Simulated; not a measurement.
**Barium: the spin part of the Knight shift**

Wanted: spin susceptibility and spin part of the Knight shift of Barium, from the response to a Zeeman field.

Program: an electronic-structure code. Level of theory: DFT, PBE, plane-wave PAW, default files (PAW set soft_2), collinear spin, scalar-relativistic. Results are calculated unless marked as measured.

The database entry behind the starting cell differs from later determinations by our own check (0.1 to 0.3 % short, probably kX units), so it need not match the best structure at ambient conditions.

## Step 1: Set-up

Symmetry: Im-3m, No. 229, cubic system. The conventional cell has a = 5.013 Å, b = 5.013 Å, c = 5.013 Å, α = 90.00°, β = 90.00°, γ = 90.00°. Nearest to Ba lie 8 Ba at 4.34 Å.

Structure file:

```cif
data_structure
_symmetry_space_group_name_H-M 'Im-3m'
_symmetry_Int_Tables_number 229
_cell_length_a 5.0130
_cell_length_b 5.0130
_cell_length_c 5.0130
_cell_angle_alpha 90.000
_cell_angle_beta 90.000
_cell_angle_gamma 90.000
_cell_volume 125.98
loop_
_atom_site_label
_atom_site_type_symbol
_atom_site_symmetry_multiplicity
_atom_site_Wyckoff_symbol
_atom_site_fract_x
_atom_site_fract_y
_atom_site_fract_z
_atom_site_occupancy
Ba1 Ba 2 a 0.00000 0.00000 0.00000 1
```

The cell is an entry of the Crystallography Open Database; it need not be the form that is stable at ambient conditions.

## Step 2: Applying a field to the spins

A field acting on the spins alone polarises the electrons at the Fermi level, and through exchange the cores. The spin density that this leaves at a nucleus gives the contact field (2μ₀/3) μB ρ_s, and its ratio to B is the isotropic contact shift K; the spin-dipolar anisotropy is not included. The field, 200 T, is far above laboratory fields so that the moment stands clear of numerical noise; it splits the spins by 23 meV, against a smearing of 70 meV. The net moment comes from states near the Fermi level, so the mesh must be dense.

Contents of input.yaml:

```yaml
crystal:
  lattice:
    - [-2.5065, 2.5065, 2.5065]
    - [2.5065, -2.5065, 2.5065]
    - [2.5065, 2.5065, -2.5065]
  atoms:
    - { symbol: Ba, position: [0.0, 0.0, 0.0] }
kpoints:
  mp_grid: { grid: [18, 18, 18] }
scf:
  lower_state_search: "off"
  occupations: { method: fermi_dirac, width: 0.07 }
  convergence: { dr2_threshold: 1.0e-10 }
hamiltonian:
  xc: pbe
output:
  efg: { contact_densities: true, quadrupole_moments_barn: { Ba: 0.236 } }
  forces: true
  dos: { de: 0.02 }
  write_density: true
  write_potential: true
  elf: true
  volumetric_format: npy
magnetization:
  spin_polarized: true
  magnetic_field: 200
```

Command:

```
$ dft run input.yaml --threads 2 --pin off --max-ram 4096MiB --backend cpu --events-out ev --progress --plain --runs-dir out
```

Numbers of over 12 decimals in the logs are rounded to 6 here.

The program printed:

```text
[a pick of lines, long numbers rounded; other set-up, energy and force rows are left out]
Functional definition: PBE
Basis set: ecut = 420 eV, 1253 PW (Γ), exchange–correlation on 60×60×60 points (8 copies of the dense FFT grid, shifted against one another)
Symmetry: 48 space group operations
k-points: 195 of 5832
SCF iter   1: F=—  HF=-5948.359096 eV  |F-HF|=—  |Δ(HF+E_count)|=         —  Δρ=1.59e-2 (↑1.58e-2 ↓1.59e-2)  dr2=2.94e-2  dr2_m=1.37e-1  M=1.933 μB ∫|m|=1.933 μB  ethr=1.21e-4  ⟨swp⟩=1.0  Hψ=41831  notcnv=0
SCF iter   2: F=—  HF=-5949.327146 eV  |F-HF|=—  |Δ(HF+E_count)|=         —  Δρ=8.20e-3 (↑8.20e-3 ↓7.61e-3)  dr2=1.08e-2  dr2_m=3.24e-2  M=1.019 μB ∫|m|=1.019 μB  β_m=0.30  ethr=1.21e-4  ⟨swp⟩=3.2  Hψ=8803  notcnv=0
preconditioner: auto → Kerker (q_TF=auto, 2.008 Å⁻¹)  [metal: Δε(μ)=0.003 eV  Ē_g=2.925 eV  σ=0.070 eV  W_gap=0.01  n_scr=12 (ndim 8)  ℏωp=6.6 eV  f_vac=0.000  D(μ)=2.37/eV (n_scr^D=18)]
SCF iter   3: F=—  HF=-5949.334279 eV  |F-HF|=—  |Δ(HF+E_count)|=   7.13e-3  Δρ=5.92e-3 (↑5.92e-3 ↓5.49e-3)  dr2=6.44e-3  dr2_m=1.66e-2  M=1.001 μB ∫|m|=1.001 μB  β_m=0.30  ethr=1.08e-4  ⟨swp⟩=2.2  Hψ=4879  notcnv=0
SCF iter   4: F=—  HF=-5949.382095 eV  |F-HF|=—  |Δ(HF+E_count)|=   4.78e-2  Δρ=4.74e-3 (↑4.74e-3 ↓4.72e-3)  dr2=3.40e-4  dr2_m=1.28e-2  M=0.863 μB ∫|m|=0.863 μB  β_m=0.30  ethr=6.44e-5  ⟨swp⟩=2.9  Hψ=6500  notcnv=0
SCF iter   5: F=—  HF=-5949.413870 eV  |F-HF|=—  |Δ(HF+E_count)|=   3.18e-2  Δρ=4.22e-3 (↑4.22e-3 ↓4.20e-3)  dr2=3.02e-4  dr2_m=1.02e-2  M=0.748 μB ∫|m|=0.748 μB  β_m=0.30  ethr=3.40e-6  ⟨swp⟩=2.3  Hψ=6488  notcnv=0
SCF iter   6: F=—  HF=-5949.442836 eV  |F-HF|=—  |Δ(HF+E_count)|=   2.90e-2  Δρ=3.83e-3 (↑3.83e-3 ↓3.82e-3)  dr2=3.71e-5  dr2_m=8.42e-3  M=0.633 μB ∫|m|=0.633 μB  β_m=0.30  ethr=3.02e-6  ⟨swp⟩=2.4  Hψ=6564  notcnv=0
SCF iter   7: F=—  HF=-5949.466124 eV  |F-HF|=—  |Δ(HF+E_count)|=   2.33e-2  Δρ=3.45e-3 (↑3.45e-3 ↓3.43e-3)  dr2=4.86e-5  dr2_m=6.83e-3  M=0.536 μB ∫|m|=0.536 μB  β_m=0.30  ethr=3.71e-7  ⟨swp⟩=2.8  Hψ=6752  notcnv=0
SCF iter   8: F=—  HF=-5949.485837 eV  |F-HF|=—  |Δ(HF+E_count)|=   1.97e-2  Δρ=3.07e-3 (↑3.07e-3 ↓3.07e-3)  dr2=2.75e-5  dr2_m=5.44e-3  M=0.452 μB ∫|m|=0.452 μB  β_m=0.30  ethr=3.71e-7  ⟨swp⟩=2.8  Hψ=6501  notcnv=0
SCF iter   9: F=—  HF=-5949.501724 eV  |F-HF|=—  |Δ(HF+E_count)|=   1.59e-2  Δρ=2.70e-3 (↑2.70e-3 ↓2.70e-3)  dr2=1.14e-5  dr2_m=4.21e-3  M=0.383 μB ∫|m|=0.383 μB  β_m=0.30  ethr=2.75e-7  ⟨swp⟩=2.8  Hψ=6255  notcnv=0
SCF iter  10: F=—  HF=-5949.514132 eV  |F-HF|=—  |Δ(HF+E_count)|=   1.24e-2  Δρ=2.34e-3 (↑2.34e-3 ↓2.34e-3)  dr2=6.26e-6  dr2_m=3.16e-3  M=0.327 μB ∫|m|=0.327 μB  β_m=0.30  ethr=1.14e-7  ⟨swp⟩=3.0  Hψ=6411  notcnv=0
SCF iter  11: F=—  HF=-5949.523611 eV  |F-HF|=—  |Δ(HF+E_count)|=   9.48e-3  Δρ=2.01e-3 (↑2.01e-3 ↓2.01e-3)  dr2=4.44e-7  dr2_m=2.34e-3  M=0.281 μB ∫|m|=0.281 μB  β_m=0.30  ethr=6.26e-8  ⟨swp⟩=3.0  Hψ=6437  notcnv=0
SCF iter  12: F=—  HF=-5949.530642 eV  |F-HF|=—  |Δ(HF+E_count)|=   7.03e-3  Δρ=1.72e-3 (↑1.72e-3 ↓1.72e-3)  dr2=1.05e-6  dr2_m=1.71e-3  M=0.243 μB ∫|m|=0.243 μB  β_m=0.38  ethr=4.44e-9  ⟨swp⟩=4.1  Hψ=8266  notcnv=0
SCF iter  13: F=—  HF=-5949.546626 eV  |F-HF|=—  |Δ(HF+E_count)|=   1.60e-2  Δρ=7.37e-4 (↑7.28e-4 ↓7.37e-4)  dr2=2.12e-6  dr2_m=3.10e-4  M=0.120 μB ∫|m|=0.120 μB  β_m=0.81  ethr=4.44e-9  ⟨swp⟩=5.3  Hψ=10769  notcnv=0
SCF iter  14: F=—  HF=-5949.550444 eV  |F-HF|=—  |Δ(HF+E_count)|=         —  Δρ=1.18e-4 (↑1.18e-4 ↓1.17e-4)  dr2=1.65e-7  dr2_m=7.93e-6  M=0.014 μB ∫|m|=0.014 μB  β_m=0.81  ethr=4.44e-9  ⟨swp⟩=11.1  Hψ=38121  notcnv=0
SCF iter  15: F=—  HF=-5949.550492 eV  |F-HF|=—  |Δ(HF+E_count)|=   4.73e-5  Δρ=6.57e-5 (↑6.57e-5 ↓6.43e-5)  dr2=5.41e-8  dr2_m=2.43e-6  M=0.020 μB ∫|m|=0.020 μB  β_m=0.90  ethr=1.65e-9  ⟨swp⟩=3.0  Hψ=9374  notcnv=0
SCF iter  16: F=—  HF=-5949.550518 eV  |F-HF|=—  |Δ(HF+E_count)|=   2.61e-5  Δρ=9.14e-6 (↑9.14e-6 ↓8.81e-6)  dr2=3.91e-10  dr2_m=4.65e-8  M=0.026 μB ∫|m|=0.026 μB  β_m=0.95  ethr=5.41e-10  ⟨swp⟩=3.5  Hψ=7851  notcnv=0
SCF iter  17: F=—  HF=-5949.550519 eV  |F-HF|=—  |Δ(HF+E_count)|=   8.25e-7  Δρ=1.52e-6 (↑1.32e-6 ↓1.52e-6)  dr2=5.59e-11  dr2_m=1.16e-9  M=0.027 μB ∫|m|=0.027 μB  β_m=0.98  ethr=3.91e-12  ⟨swp⟩=4.0  Hψ=8579  notcnv=0
SCF iter  18: F=-5949.550519 eV  HF=-5949.550519 eV  |F-HF|=6.55e-11  |Δ(HF+E_count)|=   2.22e-8  Δρ=1.13e-7 (↑7.86e-8 ↓1.13e-7)  dr2=1.11e-11  dr2_m=4.16e-12  M=0.027 μB ∫|m|=0.027 μB  β_m=0.99  ethr=1.00e-12  ⟨swp⟩=8.5  Hψ=21757  notcnv=0
SCF iter  19: F=-5949.550519 eV  HF=-5949.550519 eV  |F-HF|=2.73e-12  |Δ(HF+E_count)|=  9.73e-11  Δρ=2.61e-8 (↑2.61e-8 ↓2.34e-8)  dr2=1.85e-12  dr2_m=1.34e-13  M=0.027 μB ∫|m|=0.027 μB  β_m=0.99  ethr=1.00e-12  ⟨swp⟩=3.9  Hψ=14928  notcnv=0
SCF iter  20: F=-5949.550519 eV  HF=-5949.550519 eV  |F-HF|=0.00e0  |Δ(HF+E_count)|=    0.00e0  Δρ=5.58e-9 (↑5.58e-9 ↓5.52e-9)  dr2=2.68e-14  dr2_m=1.45e-14  M=0.027 μB ∫|m|=0.027 μB  ethr=1.00e-12  ⟨swp⟩=3.9  Hψ=12955  notcnv=0
SCF converged after 20 iterations
Magnetization: 0.0273 μB (5.0136 up, 4.9864 down)
Absolute magnetization: 0.0273 μB (∫|ρ↑−ρ↓|, with the PAW one-centre terms)
Per-site moments (μB) at R_I (Å): [(0.013044, 1.790821)]
Free energy (F): -5949.550519 eV
Fermi energy:    5.836368 eV
--- Forces (eV/Å), atoms counted from 1 ---
--- PAW observables at the nuclei: V_zz in 10²¹ V/m², potentials from the cell's mean, atoms counted from 1 ---
  atom   1  Ba V_zz =    -0.000000   η = 0.0000   by run symmetry: forbidden   C_q = -0.0000 MHz
            electrostatic potential = -9618.601890 V   contact ρ = 2065511.942665 e/Å³   contact ρ_s (e/Å³): all electrons +0.103992, valence +0.099752
--- Band table (eV; the first three rows and the last of 390) ---
  k-point 0 ↑: bands = ["-23.0438", "-7.9959", "-7.9959", "-7.9959", "3.0719", "7.6589", "7.6589", "7.6589", "9.0547"]
  k-point 1 ↑: bands = ["-23.0425", "-8.0109", "-8.0005", "-7.9960", "3.1302", "7.6064", "7.6315", "7.7146", "8.9448"]
  k-point 2 ↑: bands = ["-23.0388", "-8.0536", "-8.0136", "-7.9962", "3.3001", "7.4668", "7.5257", "7.8804", "8.7612"]
  k-point 194 ↓: bands = ["-22.9416", "-8.2875", "-8.2875", "-8.2875", "5.3202", "5.3202", "9.8819", "9.8819", "9.8819"]
```

Run time: 37 s. Hardware: 2 threads of Arm Neoverse N1, shared host; peak memory 0.52 GiB.

The moment is 0.0273 μB a cell, a spin susceptibility of 76.2 × 10⁻⁶ emu per mole of atoms. With 7.769 T for 1 e/Å³:

```csv
site,nucleus,contact shift (ppm),from valence states,rest (mostly cores)
Ba,137Ba,4040,3880,165
```

The split depends on the files: semicore shells that they treat as valence count in the first part.

## Step 3: Is the response linear?

The shift is a ratio that holds only while the moment grows in step with the field, so the field is doubled.

input.yaml, as its differences from that of step 2:

```diff
@@ -18,9 +18,4 @@
   forces: true
-  dos: { de: 0.02 }
-  write_density: true
-  write_potential: true
-  elf: true
-  volumetric_format: npy
 magnetization:
   spin_polarized: true
-  magnetic_field: 200
+  magnetic_field: 400
```

The program printed:

```text
[a pick of lines, long numbers rounded; other set-up, energy and force rows are left out]
[...]
Basis set: ecut = 420 eV, 1253 PW (Γ), exchange–correlation on 60×60×60 points (8 copies of the dense FFT grid, shifted against one another)
Symmetry: 48 space group operations
k-points: 195 of 5832
[...]
SCF converged after 20 iterations
Magnetization: 0.0546 μB (5.0273 up, 4.9727 down)
Absolute magnetization: 0.0546 μB (∫|ρ↑−ρ↓|, with the PAW one-centre terms)
Per-site moments (μB) at R_I (Å): [(0.026112, 1.790821)]
Free energy (F): -5949.550993 eV
Fermi energy:    5.837825 eV
--- Forces (eV/Å), atoms counted from 1 ---
[...]
atom   1  Ba V_zz =    -0.000000   η = 0.0000   by run symmetry: forbidden   C_q = -0.0000 MHz
[...]
```

The job ended after 31 s (2 threads; peak memory 0.51 GiB).

The moment goes from 0.0273 to 0.0546 μB, a factor of 2.00, and the shift of Ba from 4040 to 4030 ppm. The response is linear on all sites, to 3 % of the larger of shift and valence part or 3 ppm; the largest move is -13 ppm, on Ba.

## Step 4: How settled the numbers are

Each row names what differs in the settings from the first run, the PAW files staying the same unless named (PBE, default files (PAW set soft_2), mesh 18×18×18, fermi dirac smearing of 0.07 eV, cutoff 420 eV, 200 T). Shifts in ppm; times on 2 threads of Arm Neoverse N1, shared host.

```csv
run,time,χ_s (10⁻⁶ emu/mol),Ba
first run,37 s,76.2,4040
fermi dirac 0.05 eV,31 s,71.5,3830
fermi dirac 0.15 eV,32 s,101,5370
fermi dirac 0.1 eV,33 s,83.3,4330
LDA,26 s,63.7,4950
"r2SCAN, cutoff 500 eV",1.9 min,93.4,4760
mesh 27×27×27,86 s,76.7,4130
```

## Step 5: Outcome

- 137Ba contact shift: 4040 ppm
- spin susceptibility: 76.2 × 10⁻⁶ emu per mole of atoms

What this shows: The spin part of the Knight shift is 4040 ppm on Ba in the first run. Widening the smearing to 0.15 eV changes the shift of Ba by +33 %. The finer mesh 27×27×27 changes the shift of Ba by +2 %, and no site by over 5 % or 5 ppm, so the mesh is near convergence at this smearing. Narrowing the smearing to 0.05 eV on the same mesh changes the shift of Ba by -5 %; a narrower smearing also needs a finer mesh, so this mixes a real change with noise. Another functional changes the shift of Ba by +23 % (LDA) and +18 % (r2SCAN, with its higher cutoff). Over the rows of this table on the first cell the shift spans 3830 to 5370 ppm on Ba. The orbital shift is left out. Spin-orbit coupling is missing.

[Logs are printed without paths, hosts, clocks, repeated set-up lines and the standing remarks that a program may print on its own settings, such as how far it seeks lower states.]

[Hosts, paths, dates, database ids (printed as entryN), source tags and the programs' standing remarks are cut or masked in the printed files.]
